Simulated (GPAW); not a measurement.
**PbI2 (P-3m1): G0W0 with GPAW, start to end**

Wanted: ground state, empty states, screening and self-energy for PbI2 (P-3m1).

Calculated with GPAW 26.7.0; PBE and many-body steps on it, plane waves.

### Step 1. Starting point

It takes space group P-3m1 (No. 164, trigonal). The conventional cell has a = 4.555 Å, b = 4.555 Å, c = 6.977 Å, α = 90.00°, β = 90.00°, γ = 120.00°. Nearest to Pb lie 6 I at 3.21 Å. Nearest to I lie 3 Pb at 3.21 Å. Farther neighbours and most contacts between anions are not listed.

Structure file:

```cif
data_structure
_symmetry_space_group_name_H-M 'P-3m1'
_symmetry_Int_Tables_number 164
_cell_length_a 4.5550
_cell_length_b 4.5550
_cell_length_c 6.9770
_cell_angle_alpha 90.000
_cell_angle_beta 90.000
_cell_angle_gamma 120.000
_cell_volume 125.36
loop_
_atom_site_label
_atom_site_type_symbol
_atom_site_symmetry_multiplicity
_atom_site_Wyckoff_symbol
_atom_site_fract_x
_atom_site_fract_y
_atom_site_fract_z
_atom_site_occupancy
Pb1 Pb 1 a 0.00000 0.00000 0.00000 1
I1 I 2 d 0.33333 0.66667 0.26500 1
```

The cell and positions come from the Crystallography Open Database and are kept as given unless a step says otherwise. Spin-orbit coupling is left out unless a step names it.

### Step 2. Ground state

This step: GPAW 26.7.0; DFT, PBE, plane waves, PAW.

The ground-state density comes first.

File run.py:

```python
import json
import numpy as np
from gpaw.mpi import world
from ase import Atoms
from gpaw import GPAW, PW, FermiDirac

atoms = Atoms(['Pb', 'I', 'I'],
    cell=[[4.5550000000, 0.0000000000, 0.0000000000],
      [-2.2775000000, 3.9447457142, 0.0000000000],
      [0.0000000000, 0.0000000000, 6.9770000000]],
    scaled_positions=[[0.0000000000, 0.0000000000, 0.0000000000],
      [0.3333333333, 0.6666666667, 0.2650000000],
      [0.6666666667, 0.3333333333, 0.7350000000]],
    pbc=(True, True, True))
calc = GPAW(mode=PW(450),
    xc='PBE',
    kpts={'size': (6, 6, 4), 'gamma': True},
    occupations=FermiDirac(0.001),
    nbands=-7,
    convergence={'density': 1e-6, 'bands': -3},
    maxiter=100,
    txt='gs.txt')
atoms.calc = calc
res = {'energy': atoms.get_potential_energy()}
kpts = calc.get_ibz_k_points()
res['kpts'] = kpts
res['eigenvalues'] = [calc.get_eigenvalues(kpt=k) for k in range(len(kpts))]
res['n_electrons'] = calc.get_number_of_electrons()
calc.write('gs.gpw')

if world.rank == 0:
    with open('result.json', 'w') as f:
        json.dump(res, f, default=lambda x: x.tolist())
```

Run with:

```console
$ mpirun -n 4 gpaw python run.py
```

Numbers of over 12 decimals in the logs are rounded to 6 here.

Output:

```text
__  _  _
 | _ |_)|_||  |
 |__||  | ||/\| - 26.7.0

Input parameters:
  mode=PW(ecut=450.000000),
  convergence={'density': 1e-06, 'bands': -3},
  kpts=MonkhorstPack(size=(6, 6, 4), gamma=True),
  maxiter=100,
  nbands=-7,
  occupations=Occupations(name='fermi-dirac', width=0.001, fixmagmom=False),
  xc=XC(name='PBE')
  [... matrices ...]
Diagonalizing LCAO Hamiltonian
Converting LCAO to pw mode

             I

         I

       Pb

Atoms  # Å, Bohr magnetons
|   | symbol |         x |        y |        z |    initial magnetic moments |
| 0 |     Pb |  0.000000 | 0.000000 | 0.000000 | ( 0.0000,  0.0000,  0.0000) |
| 1 |      I | -0.000000 | 2.629830 | 1.848905 | ( 0.0000,  0.0000,  0.0000) |
| 2 |      I |  2.277500 | 1.314915 | 5.128095 | ( 0.0000,  0.0000,  0.0000) |

Unit cell  # Å
| periodic |         x |        y |        z |  lengths |     angles |
|      yes |  4.555000 | 0.000000 | 0.000000 | 4.555000 |  90.000000 |
|      yes | -2.277500 | 3.944746 | 0.000000 | 4.555000 |  90.000000 |
|      yes |  0.000000 | 0.000000 | 6.977000 | 6.977000 | 120.000000 |

Number of symmetries: 12
Symmetry operations  # r_c * U_cc + t_c -> r_c
|    | kind |            matrix            |
|  0 |  σ   |  1, 1, 0,  0,-1, 0,  0, 0, 1 |
|  1 |  S6  |  1, 1, 0, -1, 0, 0,  0, 0,-1 |
|  2 |  E   |  1, 0, 0,  0, 1, 0,  0, 0, 1 |
|  3 |  C2  |  1, 0, 0, -1,-1, 0,  0, 0,-1 |
|  4 |  C2  |  0, 1, 0,  1, 0, 0,  0, 0,-1 |
|  5 |  C3  |  0, 1, 0, -1,-1, 0,  0, 0, 1 |
|  6 |  S6  |  0,-1, 0,  1, 1, 0,  0, 0,-1 |
|  7 |  σ   |  0,-1, 0, -1, 0, 0,  0, 0, 1 |
|  8 |  σ   | -1, 0, 0,  1, 1, 0,  0, 0, 1 |
|  9 |  i   | -1, 0, 0,  0,-1, 0,  0, 0,-1 |
| 10 |  C3  | -1,-1, 0,  1, 0, 0,  0, 0, 1 |
| 11 |  C2  | -1,-1, 0,  0, 1, 0,  0, 0,-1 |

BZ-sampling:
  Number of BZ points: 144
  Number of IBZ points: 24

  Monkhorst-Pack size: [6, 6, 4]
  Monkhorst-Pack shift: [0.083333, 0.083333, 0.125]

K-points  # in reciprocal-cell coordinates
|     |                                coordinates |     weight |
|   0 | (  0.00000000,   0.00000000,   0.00000000) | 0.00694444 |
|   1 | (  0.00000000,   0.00000000,   0.25000000) | 0.01388889 |
|   2 | (  0.00000000,   0.00000000,   0.50000000) | 0.00694444 |
|   3 | (  0.16666667,   0.00000000,  -0.25000000) | 0.04166667 |
|   4 | (  0.16666667,   0.00000000,   0.00000000) | 0.04166667 |
|   5 | (  0.16666667,   0.00000000,   0.25000000) | 0.04166667 |
|   6 | (  0.16666667,   0.00000000,   0.50000000) | 0.04166667 |
|   7 | (  0.33333333,  -0.16666667,   0.00000000) | 0.04166667 |
|   8 | (  0.33333333,  -0.16666667,   0.25000000) | 0.08333333 |
|   9 | (  0.33333333,  -0.16666667,   0.50000000) | 0.04166667 |
| ... |                                            |            |
|  23 | (  0.50000000,   0.50000000,   0.50000000) | 0.02083333 |

Plane wave coefficients: 2742
Cutoff: 450.000000 eV

Spin-components: 1 (collinear spins)
Bands:           21
Projectors:      16
Spin-degeneracy: 2
Datatype:        complex128

  Storage: CPU
  Wave functions: 21_635_712 bytes (5_408_928 per core)
  Projectors: 23_696_256 bytes (5_924_064 per core)
  [... matrices ...]
Parallelization:
  kpt:    4
  domain: 1
  band:   1

Density:
  Valence electrons: 28.0
  Components: 1
  Grid points: [24 24 35]
  Charge: 0.0  # |e|

Potential:
  Grid points: [24 24 35]

species:
  Pb:
    name:    Lead
    Z:       82.0
    valence: 14
    core:    68
    charge:  0.0  # [|e|]
    compensation charges:
      type: gauss
      rc: 0.38  # [Å]
      lmax: 2
    cutoffs:
      filter: 2.36  # [Å]
      core: 2.43  # [Å]
    projectors
    | kind |    occ | energy [eV] | rcut [Å] |
    |   6s |  2.000 |     -11.969 |    1.259 |
    |   6p |  2.000 |      -3.506 |    1.275 |
    |   5d | 10.000 |     -21.211 |    1.217 |
    |    s |        |      15.243 |    1.259 |
    |    p |        |      23.705 |    1.275 |
    |    d |        |       6.001 |    1.217 |

    Using partial waves for Pb as LCAO basis

  I:
    name:    Iodine
    Z:       53.0
    valence: 7
    core:    46
    charge:  0.0  # [|e|]
    compensation charges:
      type: gauss
      rc: 0.37  # [Å]
      lmax: 2
    cutoffs:
      filter: 2.06  # [Å]
      core: 2.90  # [Å]
    projectors
    | kind |    occ | energy [eV] | rcut [Å] |
    |   5s |  2.000 |     -17.382 |    1.164 |
    |   5p |  5.000 |      -7.088 |    1.164 |
    |    s |        |       9.829 |    1.164 |
    |    p |        |      20.123 |    1.164 |
    |    d |        |       0.000 |    1.164 |

    Using partial waves for I as LCAO basis

Reference energy: -954356.054697  # eV

eigensolver:
  PPCG
  Converge bands: -3
  niter=2

density mixing:
  MSR1-Mixer
  Pratt-step length: 0.05
  Maximum mixing coefficient: 0.75
  Old densities: 10
  SVD Regularization: 0.005
  Good broyden scale: 1.0
  Trust region scale: 1.0
  Backstep threshold: 4.0
  History deletion threshold: 6.0
  Fourier metric: weight=20.0, sigma=0.015

occupation numbers:
  Fermi-Dirac:
    width: 0.0010  # eV

poisson solver:
  ecut: 3600.000000  # eV

xc functional:
  name: PBE with 2 nearest neighbor stencil

Initialization done in: 0.702 s

convergence criteria:
- Maximum integral of absolute [dens]ity change: 1e-06 electrons / valence electron
- Maximum [total energy] change in last 3 cyles: 0.0005 eV / valence electron
- Maximum integral of absolute [eigenst]ate change: 4e-08 eV^2 / valence electron
maximum number of iterations: 100

SCF iterations
|iter     |     time |      energy | eigst |  dens |
|iter:   1|  |   -8.882333 | +1.17 |       |
|iter:   2|  |   -8.840514 | -0.12 | -1.37 |
|iter:   3|  |   -8.720081 | -0.98 | -1.42 |
|iter:   4|  |   -8.721297 | -2.60 | -1.91 |
|iter:   5|  |   -8.722310c| -3.95 | -2.39 |
|iter:   6|  |   -8.722326c| -5.30 | -3.36 |
|iter:   7|  |   -8.722328c| -6.46 | -3.82 |
|iter:   8|  |   -8.722329c| -7.25 | -4.21 |
|iter:   9|  |   -8.722329c| -7.58c| -4.69 |
|iter:  10|  |   -8.722329c| -8.27c| -5.61 |
|iter:  11|  |   -8.722329c| -8.61c| -6.13c|

Converged in 11 steps
SCF loop duration: 4.975 s (0.452 s/step)
Energy contributions relative to reference atoms: (reference = -954356.054697)
  [... matrices ...]
Energy contributions:
  Kinetic:          24.680389
  Coulomb:         -24.802916
  Zero:             -0.041166
  External:          0.000000
  Xc:               -8.558636
  Entropy:          -0.000000
  Spinorbit:         0.000000
  ----------------------------
  Free energy:      -8.722329
  Extrapolated:     -8.722329

dipole moment: (-9.638338, -16.694090, -29.526534)  # |e|*Ang

Fermi level: 4.027
Eigenvalues  # (at kpt = [0.000, 0.000, 0.000])
| band index |      eig [eV] | occ [0-2] |
|          0 |       -13.407 |     2.000 |
|        ... |               |           |
|          6 |        -8.756 |     2.000 |
|          7 |        -4.129 |     2.000 |
|          8 |         1.559 |     2.000 |
|          9 |         1.665 |     2.000 |
|         10 |         1.665 |     2.000 |
|         11 |         1.761 |     2.000 |
|         12 |         1.761 |     2.000 |
|         13 |         1.986 |     2.000 |
|         14 |         5.152 |     0.000 |
|         15 |         6.051 |     0.000 |
|         16 |         6.051 |     0.000 |
|         17 |         9.149 |     0.000 |
|         18 |        10.217 |     0.000 |
|         19 |        10.615 |     0.000 |
|         20 |        10.645 |     0.000 |

Gap: 2.196 eV
Transition (v -> c):
  (s=0, k=2, n=13, [0.00, 0.00, 0.50]) -> (s=0, k=2, n=14, [0.00, 0.00, 0.50])
No difference between direct/indirect transitions
# Writing to gs.gpw (mode='')
  [... matrices ...]
```

Wall time 7.1 s (4 MPI ranks of Arm Neoverse V2, shared host); peak memory 0.71 GiB.

Numbers from this step:

```
total energy               : -8.722 eV
gap                        : 2.196 eV
k of the valence top       : 0, 0, 0.5
k of the conduction bottom : 0, 0, 0.5
least direct gap           : 2.196 eV
```

The gap is direct, at (0.000, 0.000, 0.500).

### Step 3. Bands along the symmetry lines

The cheap functional maps the bands first; the places of the edges decide which points the dearer methods must see.

File run.py:

```python
import json
import numpy as np
from gpaw.mpi import world
from gpaw import GPAW

path = [[0.000000, 0.000000, 0.000000],
    [0.062500, 0.000000, 0.000000],
    [0.125000, 0.000000, 0.000000],
    [0.187500, 0.000000, 0.000000],
    [0.250000, 0.000000, 0.000000],
    [0.312500, 0.000000, 0.000000],
    [0.375000, 0.000000, 0.000000],
    [0.437500, 0.000000, 0.000000],
    [0.500000, 0.000000, 0.000000],
    [0.479167, 0.041667, 0.000000],
    [0.458333, 0.083333, 0.000000],
    [0.437500, 0.125000, 0.000000],
    [0.416667, 0.166667, 0.000000],
    [0.395833, 0.208333, 0.000000],
    [0.375000, 0.250000, 0.000000],
    [0.354167, 0.291667, 0.000000],
    [0.333333, 0.333333, 0.000000],
    [0.291667, 0.291667, 0.000000],
    [0.250000, 0.250000, 0.000000],
    [0.208333, 0.208333, 0.000000],
    [0.166667, 0.166667, 0.000000],
    [0.125000, 0.125000, 0.000000],
    [0.083333, 0.083333, 0.000000],
    [0.041667, 0.041667, 0.000000],
    [0.000000, 0.000000, 0.000000],
    [0.000000, 0.000000, 0.062500],
    [0.000000, 0.000000, 0.125000],
    [0.000000, 0.000000, 0.187500],
    [0.000000, 0.000000, 0.250000],
    [0.000000, 0.000000, 0.312500],
    [0.000000, 0.000000, 0.375000],
    [0.000000, 0.000000, 0.437500],
    [0.000000, 0.000000, 0.500000],
    [0.062500, 0.000000, 0.500000],
    [0.125000, 0.000000, 0.500000],
    [0.187500, 0.000000, 0.500000],
    [0.250000, 0.000000, 0.500000],
    [0.312500, 0.000000, 0.500000],
    [0.375000, 0.000000, 0.500000],
    [0.437500, 0.000000, 0.500000],
    [0.500000, 0.000000, 0.500000],
    [0.479167, 0.041667, 0.500000],
    [0.458333, 0.083333, 0.500000],
    [0.437500, 0.125000, 0.500000],
    [0.416667, 0.166667, 0.500000],
    [0.395833, 0.208333, 0.500000],
    [0.375000, 0.250000, 0.500000],
    [0.354167, 0.291667, 0.500000],
    [0.333333, 0.333333, 0.500000],
    [0.291667, 0.291667, 0.500000],
    [0.250000, 0.250000, 0.500000],
    [0.208333, 0.208333, 0.500000],
    [0.166667, 0.166667, 0.500000],
    [0.125000, 0.125000, 0.500000],
    [0.083333, 0.083333, 0.500000],
    [0.041667, 0.041667, 0.500000],
    [0.000000, 0.000000, 0.500000],
    [0.500000, 0.000000, 0.500000],
    [0.500000, 0.000000, 0.437500],
    [0.500000, 0.000000, 0.375000],
    [0.500000, 0.000000, 0.312500],
    [0.500000, 0.000000, 0.250000],
    [0.500000, 0.000000, 0.187500],
    [0.500000, 0.000000, 0.125000],
    [0.500000, 0.000000, 0.062500],
    [0.500000, -0.000000, 0.000000],
    [0.333333, 0.333333, 0.500000],
    [0.333333, 0.333333, 0.437500],
    [0.333333, 0.333333, 0.375000],
    [0.333333, 0.333333, 0.312500],
    [0.333333, 0.333333, 0.250000],
    [0.333333, 0.333333, 0.187500],
    [0.333333, 0.333333, 0.125000],
    [0.333333, 0.333333, 0.062500],
    [0.333333, 0.333333, 0.000000]]
calc = GPAW('gs.gpw').fixed_density(kpts=path,
    symmetry='off',
    nbands=24,
    convergence={'bands': 20},
    txt='bands.txt')
res = {}
kpts = calc.get_ibz_k_points()
res['kpts'] = kpts
res['eigenvalues'] = [calc.get_eigenvalues(kpt=k) for k in range(len(kpts))]
res['n_electrons'] = calc.get_number_of_electrons()

if world.rank == 0:
    with open('result.json', 'w') as f:
        json.dump(res, f, default=lambda x: x.tolist())
```

Run with:

```console
$ mpirun -n 4 gpaw python run.py
```

Output:

```text
Diagonalizing LCAO Hamiltonian
Converting LCAO to pw mode
convergence criteria:
- Maximum integral of absolute [eigenst]ate change: 4e-08 eV^2 / valence electron
maximum number of iterations: 100

SCF iterations
|iter     |     time |      energy | eigst |  dens |
|iter:   1|  |             | +1.64 |       |
|iter:   2|  |             | +0.45 |       |
|iter:   3|  |             | -0.31 |       |
[...]
|iter:  10|  |             | -6.56 |       |
|iter:  11|  |             | -7.31 |       |
|iter:  12|  |             | -7.75c|       |
SCF steps: 12
  __  _  _
 | _ |_)|_||  |
 |__||  | ||/\| - 26.7.0

Input parameters:
  mode=PW(ecut=450.000000),
  convergence={'bands': 20},
  gpts=array([24, 24, 35]),
  kpts=KPoints(kpts=array([[ 0.      ,  0.      ,  0.      ],
         [ 0.0625  ,  0.      ,  0.      ],
         [ 0.125   ,  0.      ,  0.      ],
         [ 0.1875  ,  0.      ,  0.      ],
[...]
[ 0.479167,  0.041667,  0.      ],
         [ 0.458333,  0.083333,  0.      ],
[...]
[ 0.416667,  0.166667,  0.      ],
[...]
[ 0.5     ,  0.      ,  0.0625  ],
         [ 0.5     , -0.      ,  0.      ],
[...]
[ 0.333333,  0.333333,  0.125   ],
         [ 0.333333,  0.333333,  0.0625  ],
         [ 0.333333,  0.333333,  0.      ]])),
  maxiter=100,
  nbands=24,
  occupations=Occupations(name='fermi-dirac', width=0.001, fixmagmom=False),
  parallel={},
  symmetry=Symmetry(point_group=False, time_reversal=False),
  xc=XC(name='PBE')
  [... matrices ...]
timing:  # [seconds]
  Total: 0.022  # ━━━━━━━━━━━━━━━━━━━━━━━━━━━━━━━━━━━━━━━━━━━━━━━━━━━━━━━━━━━
```

Elapsed: 19 s, on 4 MPI ranks; peak memory 0.84 GiB; 76 s of CPU time.

Numbers from this step:

```yaml
gap: 2.196 eV
k_of_the_valence_top: 0, 0, 0.5
k_of_the_conduction_bottom: 0, 0, 0.5
least_direct_gap: 2.196 eV
```

The gap is 2.196 eV, as in the run before at this level.

Electronic bands along the path, in eV, zero at the top of the highest filled band:

```
    point  band 11  band 12  band 13  band 14  band 15  band 16  band 17  band 18
        Γ    -1.05    -0.96    -0.96    -0.73     2.43     3.33     3.33     6.43
  halfway    -1.74    -0.78    -0.75    -0.23     2.81     3.60     3.72     5.84
        M    -2.12    -1.59    -0.80    -0.39     2.84     3.67     4.72     5.07
  halfway    -2.32    -1.52    -1.33    -0.51     3.57     3.93     4.66     5.54
        K    -2.35    -1.64    -1.64    -0.70     4.29     4.29     4.56     6.41
  halfway    -1.41    -1.34    -0.76    -0.27     3.31     3.50     3.82     6.13
        Γ    -1.05    -0.96    -0.96    -0.73     2.43     3.33     3.33     6.43
  halfway    -1.14    -0.85    -0.85    -0.27     2.32     3.24     3.24     6.53
        A    -1.19    -0.78    -0.78     0.00     2.20     3.14     3.14     6.42
  halfway    -1.58    -1.37    -1.00    -0.44     3.13     3.75     3.99     6.07
        L    -1.76    -1.36    -1.17    -0.67     3.21     3.71     4.13     5.80
  halfway    -2.23    -0.95    -0.87    -0.39     3.35     3.66     3.94     6.35
        H    -2.70    -0.79    -0.79    -0.08     3.35     3.35     4.14     7.05
  halfway    -1.80    -1.21    -1.09    -0.22     3.15     3.86     4.03     6.16
        A    -1.19    -0.78    -0.78     0.00     2.20     3.14     3.14     6.42
jump to L    -1.76    -1.36    -1.17    -0.67     3.21     3.71     4.13     5.80
  halfway    -2.03    -1.15    -0.97    -0.74     3.08     3.90     4.14     5.42
        M    -2.12    -1.59    -0.80    -0.39     2.84     3.67     4.72     5.07
jump to H    -2.70    -0.79    -0.79    -0.08     3.35     3.35     4.14     7.05
  halfway    -2.55    -1.18    -1.18    -0.38     3.80     3.80     4.35     6.64
        K    -2.35    -1.64    -1.64    -0.70     4.29     4.29     4.56     6.41
```

### Step 4. Empty states on the mesh, 3×3×2 mesh, 294 bands

The sums over transitions need many empty states on a uniform mesh; this step solves for them.

File run.py:

```python
import json
import numpy as np
from gpaw.mpi import world
from gpaw import GPAW

calc = GPAW('gs.gpw').fixed_density(kpts={'size': (3, 3, 2), 'gamma': True},
    parallel={'domain': 1, 'band': 1},
    txt='nscf.txt')
calc.diagonalize_full_hamiltonian(nbands=294)
calc.write('full.gpw', mode='all')
res = {}
kpts = calc.get_ibz_k_points()
res['kpts'] = kpts
res['eigenvalues'] = [calc.get_eigenvalues(kpt=k) for k in range(len(kpts))]
res['n_electrons'] = calc.get_number_of_electrons()

if world.rank == 0:
    with open('result.json', 'w') as f:
        json.dump(res, f, default=lambda x: x.tolist())
```

Run with:

```console
$ mpirun -n 4 gpaw python run.py
```

Output:

```text
Diagonalizing LCAO Hamiltonian
Converting LCAO to pw mode
convergence criteria:
- Maximum integral of absolute [eigenst]ate change: 4e-08 eV^2 / valence electron
maximum number of iterations: 100

SCF iterations
|iter     |     time |      energy | eigst |  dens |
|iter:   1|  |             | +1.07 |       |
|iter:   2|  |             | -0.03 |       |
|iter:   3|  |             | -1.09 |       |
[...]
|iter:   9|  |             | -6.23 |       |
|iter:  10|  |             | -6.96 |       |
|iter:  11|  |             | -7.61c|       |
SCF steps: 11
  __  _  _
 | _ |_)|_||  |
 |__||  | ||/\| - 26.7.0

Input parameters:
  mode=PW(ecut=450.000000),
  convergence={'density': 1e-06, 'bands': -3},
  gpts=array([24, 24, 35]),
  kpts=MonkhorstPack(size=(3, 3, 2), gamma=True),
  maxiter=100,
  nbands=21,
  occupations=Occupations(name='fermi-dirac', width=0.001, fixmagmom=False),
  parallel={'domain': 1, 'band': 1},
  xc=XC(name='PBE')
Matrix size: 2683x2683
# Writing to full.gpw (mode='all')
  [... matrices ...]

timing:  # [seconds]
  Total: 31.417  # ━━━━━━━━━━━━━━━━━━━━━━━━━━━━━━━━━━━━━━━━━━━━━━━━━━━━━━━━━━
```

Elapsed: 35 s, on 4 MPI ranks; peak memory 2.5 GiB; 2.3 min of CPU time.

Numbers from this step:

* gap: 2.196 eV
* k of the valence top: 0, 0, 0.5
* k of the conduction bottom: 0, 0, 0.5
* least direct gap: 2.196 eV
* k points computed: 6
* lowest point of the top converged band, above the valence top: 92.3726 eV

On this mesh the gap is 2.196 eV.

(Continued in part 2 of 2.)

[Paths, hosts, dates, memory and timing lines, banners, echoed tables and standing remarks are left out of the program output.]

[Logs are printed without paths, hosts, clocks, repeated set-up lines and the standing remarks that a program may print on its own settings, such as how far it seeks lower states.]

[Runs of the session that timed out or met a known fault of the program may be left out.]

[Hosts, paths, dates, database ids (printed as entryN), source tags and the programs' standing remarks are cut or masked in the printed files.]
